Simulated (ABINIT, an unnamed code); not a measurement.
# SiC (Moissanite 3C): elastic constants by linear response

Aim: elastic and dielectric response of SiC (Moissanite 3C).

Program: ABINIT 10.8.3. Level of theory: DFT LDA, scalar-relativistic, plane waves, PseudoDojo norm-conserving pseudopotentials. Results are calculated unless marked as measured.

**What experiment says.**

“On melting of silicon carbide under pressure” (2012, arxiv:1210.3244) quotes from earlier work for SiC, 3C polytype (zincblende) (single crystals from silicon oxide and carbon black reaction at 2800 K, annealed in air): lattice constant a (a of cubic 3C-SiC starting crystals) 4.357 Å [Starting-material characterisation; no method, uncertainty or temperature given].

For SiC, 3C (beta, cubic zinc blende) (literature average; scatter up to 0.2), “Infrared properties of SiC particles” (1999, arxiv:astro-ph/9903031) quotes earlier work: ε∞ (high-frequency dielectric constant) 6.49 [average of published experimental values; polytype label garbled in the row, 3C inferred …].

“Non-Destructive Mechanical Characterization of Sic Fibers by Raman Spectroscopy” (2007, arxiv:cond-mat/0701342) reports for SiC, beta-SiC (3C, zinc blende), by micro-Raman backscattering, 514.5 nm (near-stoichiometric polycrystalline SiC fibers (Hi-S, SA, Sylramic; C/Si below 1.1), cross sections, 300 K): Raman mode (TO at Gamma (degenerate TO1/TO2), approximate peak position) about 796 cm⁻¹ [polymer-derived SiC fibers with excess carbon and stacking disorder; satellite line near …].

For SiC, 3C (zinc blende) (high-purity CVD 3C-SiC wafer, 292 K), “Optical properties of silicon carbide for astrophysical applications I. New laboratory infrared reflectance spectra and optical constants” (2008, arxiv:0803.1210) gives, by FTIR reflectance, classical dispersion analysis: infrared mode (TO at Gamma) about 797.5 cm⁻¹ [TO position from reflectance band and dispersion fit; imperfect surface polish].

Most raw output is cut from this account.

## 1. Starting point

It takes space group F-43m (No. 216, cubic). Conventional cell: a = 4.326 Å, b = 4.326 Å, c = 4.326 Å, α = 90.00°, β = 90.00°, γ = 90.00°. Nearest to Si lie 4 C at 1.87 Å. Nearest to C lie 4 Si at 1.87 Å. Farther neighbours are not listed.

Structure file:

```cif
data_structure
_symmetry_space_group_name_H-M 'F-43m'
_symmetry_Int_Tables_number 216
_cell_length_a 4.3257
_cell_length_b 4.3257
_cell_length_c 4.3257
_cell_angle_alpha 90.000
_cell_angle_beta 90.000
_cell_angle_gamma 90.000
_cell_volume 80.94
loop_
_atom_site_label
_atom_site_type_symbol
_atom_site_symmetry_multiplicity
_atom_site_Wyckoff_symbol
_atom_site_fract_x
_atom_site_fract_y
_atom_site_fract_z
_atom_site_occupancy
Si1 Si 4 a 0.00000 0.00000 0.00000 1
C1 C 4 d 0.25000 0.25000 0.75000 1
```

## 2. Relaxation

The harmonic expansion starts where the forces on the atoms vanish, and stress shifts the frequencies, so cell and atoms are relaxed with tight thresholds.

The starting cell comes from a relaxation made beforehand in the unnamed code (LDA, PseudoDojo NC).

relax.abi reads:

```
# relaxation
ionmov 2
optcell 2
dilatmx 1.08
ntime 40
tolmxf 1.0d-05
tolvrs 1.0d-14
prtwf 0
prtden 0
chksymtnons 0

# basis, mesh and filling
ecut 37.0
ecutsm 0.5
ngkpt 10 10 10
nshiftk 1
shiftk 0.0 0.0 0.0
istwfk *1
occopt 1
nband 4
nstep 100
diemac 9.0
prtebands 0
prtgsr 0

# cell and atoms
acell 3*1.0 Angstrom
rprim 
    0.0 2.162856994 2.162856994
    2.162856994 0.0 2.162856994
    2.162856994 2.162856994 0.0
ntypat 2
znucl 14 6
natom 2
typat 1 2
xred 
    0.0 0.0 0.0
    0.25 0.25 0.25
pp_dirpath "./pseudo"
pseudos "Si.upf, C.upf"
```

The run is started by

```sh
$ OMP_NUM_THREADS=1 mpirun -n 8 abinit relax.abi > relax.log
```

The job ended (8 MPI ranks of Arm Neoverse V2, shared host).

Little changed from the start: no atom moved by 0.005 Å and no cell edge by 0.1 %.

Read from the output:

| Property | Result |
| --- | --- |
| volume per atom | 10.12 Å³ |
| pressure | -0.002733 GPa |

## 3. Self-consistent run for the response

First-order wavefunctions inherit every error of the ground state, hence the very tight tolvrs. ecutsm smooths the kinetic energy at the cutoff, which the strain response needs since the basis changes with the cell.

gs.abi reads:

```
# ground state
tolvrs 1.0d-16
prtden 1
prtwf 1

# basis, mesh and filling
ecut 37.0
ecutsm 0.5
ngkpt 12 12 12
nshiftk 1
shiftk 0.0 0.0 0.0
istwfk *1
occopt 1
nband 4
nstep 100
diemac 9.0
prtebands 0
prtgsr 0

# cell and atoms
acell 3*1.0 Angstrom
rprim 
    0.0 2.162837277 2.162837277
    2.162837277 0.0 2.162837277
    2.162837277 2.162837277 0.0
ntypat 2
znucl 14 6
natom 2
typat 1 2
xred 
    0.0 0.0 0.0
    0.25 0.25 0.25
pp_dirpath "./pseudo"
pseudos "Si.upf, C.upf"
```

The run is started by

```sh
$ OMP_NUM_THREADS=1 mpirun -n 8 abinit gs.abi > gs.log
```

Hardware: 8 MPI ranks.

Read from the output:

```yaml
pressure: -0.003089 GPa
```

The cell stands at -0.0031 GPa, close enough for phonons.

## 4. Empty bands

Empty bands on the ground state's density check that the gap assumed so far is there in this cell.

gap.abi reads:

```
# empty bands on the ground state's density
iscf -2
getden_filepath "gso_DEN"
tolwfr 1.0d-12
nbdbuf 2
prtwf 0

# basis, mesh and filling
ecut 37.0
ecutsm 0.5
ngkpt 12 12 12
nshiftk 1
shiftk 0.0 0.0 0.0
istwfk *1
occopt 1
nband 8
nstep 100
diemac 9.0
prtebands 0
prtgsr 0

# cell and atoms
acell 3*1.0 Angstrom
rprim 
    0.0 2.162837277 2.162837277
    2.162837277 0.0 2.162837277
    2.162837277 2.162837277 0.0
ntypat 2
znucl 14 6
natom 2
typat 1 2
xred 
    0.0 0.0 0.0
    0.25 0.25 0.25
pp_dirpath "./pseudo"
pseudos "Si.upf, C.upf"
```

The run is started by

```sh
$ OMP_NUM_THREADS=1 mpirun -n 8 abinit gap.abi > gap.log
```

Hardware: 8 MPI ranks.

Numbers from this step:

* gap on the k-mesh: 1.311 eV

In this cell the gap on the mesh is 1.3 eV, indirect (smallest direct 4.6 eV), so fixed occupations hold.

## 5. Zone-centre response

The derivative of the wavefunctions by k comes first, since the response to a field is built on it; then the field and the displacements that symmetry doesn't supply are solved at q = 0. Strain perturbations add the elastic and piezoelectric tensors.

It reads the wavefunctions written in step 3.

dfpt_gamma.abi reads:

```
ndtset 2

# common to the responses
getwfk_filepath "gso_WFK"
kptopt 2
nqpt 1
qpt 0.0 0.0 0.0
asr 0
chneut 0

# d/dk
rfelfd1 2
rfdir1 1 1 1
iscf1 -3
tolwfr1 1.0d-20

# displacements, field, strain
rfphon2 1
rfatpol2 1 2
rfdir2 1 1 1
rfelfd2 3
getddk2 1
rfstrs2 3
tolvrs2 1.0d-10
prtwf2 0

# basis, mesh and filling
ecut 37.0
ecutsm 0.5
ngkpt 12 12 12
nshiftk 1
shiftk 0.0 0.0 0.0
istwfk *1
occopt 1
nband 4
nstep 100
diemac 9.0
prtebands 0
prtgsr 0

# cell and atoms
acell 3*1.0 Angstrom
rprim 
    0.0 2.162837277 2.162837277
    2.162837277 0.0 2.162837277
    2.162837277 2.162837277 0.0
ntypat 2
znucl 14 6
natom 2
typat 1 2
xred 
    0.0 0.0 0.0
    0.25 0.25 0.25
pp_dirpath "./pseudo"
pseudos "Si.upf, C.upf"
```

The run is started by

```sh
$ OMP_NUM_THREADS=1 mpirun -n 8 abinit dfpt_gamma.abi > dfpt_gamma.log
```

Numbers from this step:

| Property | Result |
| --- | --- |
| miss of the charge sum rule | 0.001527 e |
| largest acoustic frequency at the zone centre before the sum rule | 0.44 cm⁻¹ |
| highest optical zone-centre mode (no LO-TO term) | 798 cm⁻¹ |
| lowest optical zone-centre mode | 798 cm⁻¹ |
| mean high-frequency dielectric constant | 6.880 |
| largest Born charge in size (third of the trace) | 2.723 e |

Born charge (rows field, columns displacement), before the sum rule (e), principal values of the symmetric part by kind of site:

```csv
atom,atoms with these values,low,middle,high,mean
Si1,1,2.72,2.72,2.72,2.72
C2,1,-2.72,-2.72,-2.72,-2.72
```

In full for Si1:

```
2.72 0.00 0.00
0.00 2.72 0.00
0.00 0.00 2.72
```

High-frequency dielectric tensor:

```
6.88 0.00 0.00
0.00 6.88 0.00
0.00 0.00 6.88
```

The acoustic modes at Γ come out as far as 0.4 cm⁻¹ from zero, where they should vanish, a small numerical error; the Born charges miss their sum rule by 0.0015 e, which is good.

## 6. Modes with the sum rule

anaddb reads the merged derivatives, imposes the acoustic sum rule and charge neutrality, and adds the LO-TO term along chosen directions. Relaxed-ion constants follow from the clamped ones, the internal strain and the force constants.

anaddb.abi reads:

```
ddb_filepath "gamma_DDB"
output_file "anaddb.abo"
outdata_prefix "anaddb"
asr 1
chneut 1
enunit 2
eivec 1
nph1l 1
qph1l 0.0 0.0 0.0 1.0
dieflag 3
nph2l 3
qph2l 
    1.0 0.0 0.0 0.0
    0.0 0.0 1.0 0.0
    1.0 1.0 1.0 0.0
elaflag 3
instrflag 1
piezoflag 3
```

mrgddb.in reads:

```
gamma_DDB
merged
2
dfpt_gammao_DS2_DDB
gso_DDB
```

The run is started by

```sh
$ mrgddb < mrgddb.in > mrgddb.log
$ OMP_NUM_THREADS=1 anaddb anaddb.abi > anaddb.log
```

Hardware: 1 thread.

Numbers from this step:

```yaml
mean_static_dielectric_constant: 10.24
highest_mode_moved_by_the_lo_to_term: 973.8 cm⁻¹
```

No LO-TO term; unit eigenvectors of the mass-weighted matrix, from anaddb's displacements. Modes at Γ, with each element's share of the kinetic energy:

```csv
mode,frequency (cm⁻¹),symmetry,Si %,C %
1,0.0,acoustic,70,30
2,0.0,acoustic,70,30
3,0.0,acoustic,70,30
4,798.0,T2,30,70
5,798.0,T2,30,70
6,798.0,T2,30,70
```

Displacements in mode 4 (798.0 cm⁻¹), the largest set to 1:
```
Si1  0.00  0.00 -0.43
C2   0.00  0.00  1.00
```

Trace of the oscillator strength, degenerate modes summed. Lines of the infrared spectrum (strongest = 100):

```csv
position (cm⁻¹),lines merged,"IR intensity, relative"
798,3,100
```

Static dielectric tensor (ions relaxed, fixed cell):

```
10.24  0.00  0.00
 0.00 10.24  0.00
 0.00  0.00 10.24
```

C, clamped ions (GPa):

```
401.2 140.2 140.2   0.0   0.0   0.0
140.2 401.2 140.2   0.0   0.0   0.0
140.2 140.2 401.2   0.0   0.0   0.0
  0.0   0.0   0.0 284.2   0.0   0.0
  0.0   0.0   0.0   0.0 284.2   0.0
  0.0   0.0   0.0   0.0   0.0 284.2
```

C, relaxed ions (GPa):

```
401.2 140.2 140.2   0.0   0.0   0.0
140.2 401.2 140.2   0.0   0.0   0.0
140.2 140.2 401.2   0.0   0.0   0.0
  0.0   0.0   0.0 254.0   0.0   0.0
  0.0   0.0   0.0   0.0 254.0   0.0
  0.0   0.0   0.0   0.0   0.0 254.0
```

Piezoelectric e, clamped ions (C/m²). Tensor:

```csv
field along,xx,yy,zz,yz,xz,xy
x,0,0,0,-0.9053,0,0
y,0,0,0,0,-0.9053,0
z,0,0,0,0,0,-0.9053
```

Piezoelectric e, relaxed ions (C/m²). Tensor:

```csv
field along,xx,yy,zz,yz,xz,xy
x,0,0,0,0.0425,0,0
y,0,0,0,0,0.0425,0
z,0,0,0,0,0,0.0425
```

The rule moves no optical mode by more than 0.1 cm⁻¹.

## 7. The same in the unnamed code

A second program on the same cell, potentials, cutoff and meshes tests the implementation of the phonon response, not its convergence. Its field response is summed in its own way.

This step: DFT LDA, scalar-relativistic, plane waves, PseudoDojo norm-conserving pseudopotentials (unnamed code).

input.yaml reads:

```yaml
crystal:
  lattice:
    - [0.0, 2.1628372774, 2.1628372774]
    - [2.1628372774, 0.0, 2.1628372774]
    - [2.1628372774, 2.1628372774, 0.0]
  atoms:
    - { symbol: Si, position: [0.0, 0.0, 0.0] }
    - { symbol: C, position: [0.25, 0.25, 0.25] }
kpoints:
  mp_grid: { grid: [12, 12, 12] }
hamiltonian:
  xc: lda
  pseudopotentials: { kind: nc, accuracy: standard }
scf:
  occupations: { method: fixed }
output:
  eigenvalues: true
basis:
  ecutwfc: 1006.821
phonons:
  method: dfpt
  dielectric: true
  rigid_motions: translations
```

The run is started by

```sh
$ dft run input.yaml --threads 8 --pin off --max-ram 16384MiB --backend cpu --events-out ev --progress --plain --runs-dir out
```

Elapsed: 11 s, on 8 threads; peak memory 0.74 GiB; 74 s of CPU time.

This step gave:

```
sum-rule residual before enforcement             : 1.01e-4 eV/Å²
miss of the charge sum rule                      : 2.40e-4 e
estimated error of the dielectric tensor         : 0.01932
estimated error of the Born charges              : 0.008781 e
highest optical zone-centre mode (no LO-TO term) : 798.0 cm⁻¹
lowest optical zone-centre mode                  : 798.0 cm⁻¹
mean high-frequency dielectric constant          : 6.870
largest Born charge in size (third of the trace) : 2.722 e
mean static dielectric constant                  : 10.23
highest mode moved by the LO-TO term             : 974.0 cm⁻¹
```

Transverse modes. Lines of the infrared spectrum (strongest = 100):

```csv
position (cm⁻¹),label,"IR intensity ((D/Å)²/amu), degenerate modes summed, relative"
798,T2,100
```

## 8. The two compared: ABINIT PseudoDojo and the unnamed code, PseudoDojo

Numbers from this step:

```
root-mean-square difference : 0.01 cm⁻¹
largest difference          : 0.01 cm⁻¹
```

Frequencies side by side, by row:

```csv
q (reciprocal lattice),mode,ABINIT PseudoDojo (cm⁻¹),"unnamed code, PseudoDojo (cm⁻¹)"
0 0 0,1,0,0
0 0 0,2,0,0
0 0 0,3,0,0
0 0 0,4,798,798
0 0 0,5,798,798
0 0 0,6,798,798
```

The two runs side by side. Further quantities:

```csv
quantity,ABINIT PseudoDojo,"unnamed code, PseudoDojo"
mean ε∞,6.88,6.869
"largest Born charge in size (e; the first before, the second after the charge sum rule)",2.723,2.722
summed IR intensity ((D/Å)²/amu),60.98,60.97
```

At the zone centre the largest difference (acoustic modes at Γ apart) is 0.001 % of the highest mode.

## 9. Finite strains in the unnamed code

Finite strains of the cell give the same constants by another road.

Changes to input.yaml since step 7:

```diff
@@ -16,2 +16,4 @@
 output:
+  forces: true
+  stress: true
   eigenvalues: true
@@ -19,5 +21,3 @@
   ecutwfc: 1006.821
-phonons:
-  method: dfpt
-  dielectric: true
-  rigid_motions: translations
+elastic:
+  mode: relaxed_ion
```

Elapsed: 22 s, on 8 threads; peak memory 0.5 GiB; 2.9 min of CPU time.

Read from the output:

- pressure: 0.004652 GPa

The Voigt bulk modulus by finite strains is 228.2 GPa.

## 10. The two compared

The two runs side by side. Further quantities:

```csv
quantity,ABINIT,unnamed code
C11 (GPa),401.2,403.2
C12 (GPa),140.2,140.6
C13 (GPa),140.2,140.6
C22 (GPa),401.2,403.2
C23 (GPa),140.2,140.6
C33 (GPa),401.2,403.2
C44 (GPa),254,254.5
C55 (GPa),254,254.5
C66 (GPa),254,254.5
```

## 11. What came out

```
space group after relaxation                                           : F-43m
volume per atom                                                        : 10.1 Å³
highest optical zone-centre mode (no LO-TO term)                       : 798 cm⁻¹
highest mode moved by the LO-TO term                                   : 973.8 cm⁻¹
mean high-frequency dielectric constant                                : 6.88
largest Born charge in size (third of the trace)                       : 2.72 e
mean static dielectric constant                                        : 10.2
C11, C33, C44, C12 (relaxed ions)                                      : 401.2, 401.2, 254.0, 140.2 GPa
imaginary optical modes at the zone centre (no q mesh in this session) : none
largest difference from the unnamed code, PseudoDojo                             : 0.01 cm⁻¹
```

What this shows: SiC (Moissanite 3C) has a bulk modulus of 227.2 GPa (Voigt mean, relaxed ions). Its largest piezoelectric constant is 0.043 C/m² in size. At the LDA level the optical modes of SiC (Moissanite 3C) at the zone centre (no LO-TO term) lie at 798 cm⁻¹. Along the directions run, the highest mode that the macroscopic field moves lies at 974 cm⁻¹. Lattice motion raises the mean dielectric constant from 6.880 to 10.24. Letting the ions relax under strain lowers the stiffness by up to 30 GPa. Strain response and finite strains agree within 0.5 % of the largest constant. The Lyddane-Sachs-Teller relation holds: (ωLO/ωTO)² is 1.49 and ε₀/ε∞ is 1.49. ABINIT PseudoDojo and the unnamed code, PseudoDojo agree to 0.01 cm⁻¹ (0.001 % of the highest mode compared) on all solved modes but the acoustic ones at Γ, without the LO-TO term. These are harmonic frequencies at zero temperature: anharmonic shifts and linewidths and thermal expansion are left out. The unnamed code warns that the cutoff lies 10 % under the one recommended for these files; agreement at one cutoff is not convergence.

Calculation against experiment:

```
                                    quantity  measured  LDA PseudoDojo norm-conserving, ABINIT  LDA PseudoDojo norm-conserving
                      lattice constant a (Å)     4.357                          4.326 (-0.7 %)                               -
                     ε∞ (mean of the tensor)      6.49                           6.88 (+6.0 %)                   6.87 (+5.8 %)
Raman mode, TO at Gamma (degenerate … (cm⁻¹)       796                            798 (+0.3 %)                    798 (+0.3 %)
           infrared mode, TO at Gamma (cm⁻¹)     797.5                            798 (+0.1 %)                    798 (+0.1 %)
```

Measured values from arxiv:1210.3244 (2012), arxiv:astro-ph/9903031 (1999), arxiv:cond-mat/0701342 (2007) and arxiv:0803.1210 (2008).

Verdict: The lattice constant a is off by -0.7 %: fair agreement. The ε∞ is off by +6.0 % at LDA PseudoDojo norm-conserving, ABINIT: good agreement. The Raman mode is off by +0.3 % at LDA PseudoDojo norm-conserving, ABINIT: good agreement. The infrared mode is off by +0.1 % at LDA PseudoDojo norm-conserving, ABINIT: good agreement. The grades are ours: good and fair within 0.7 and 1.5 % for the lattice constant a, 7 and 18 % for the ε∞, 3 and 7 % for the Raman mode and 3 and 7 % for the infrared mode. For lattice constants, Raman mode and infrared mode the calculation has a static lattice, without zero-point motion or thermal expansion (measured at up to 300 K).

[Host names and launcher messages were left out of these logs when they were recorded.]

[Logs are printed without paths, hosts, clocks, repeated set-up lines and the standing remarks that a program may print on its own settings, such as how far it seeks lower states.]

[Hosts, paths, dates, database ids (printed as entryN), source tags and the programs' standing remarks are cut or masked in the printed files.]
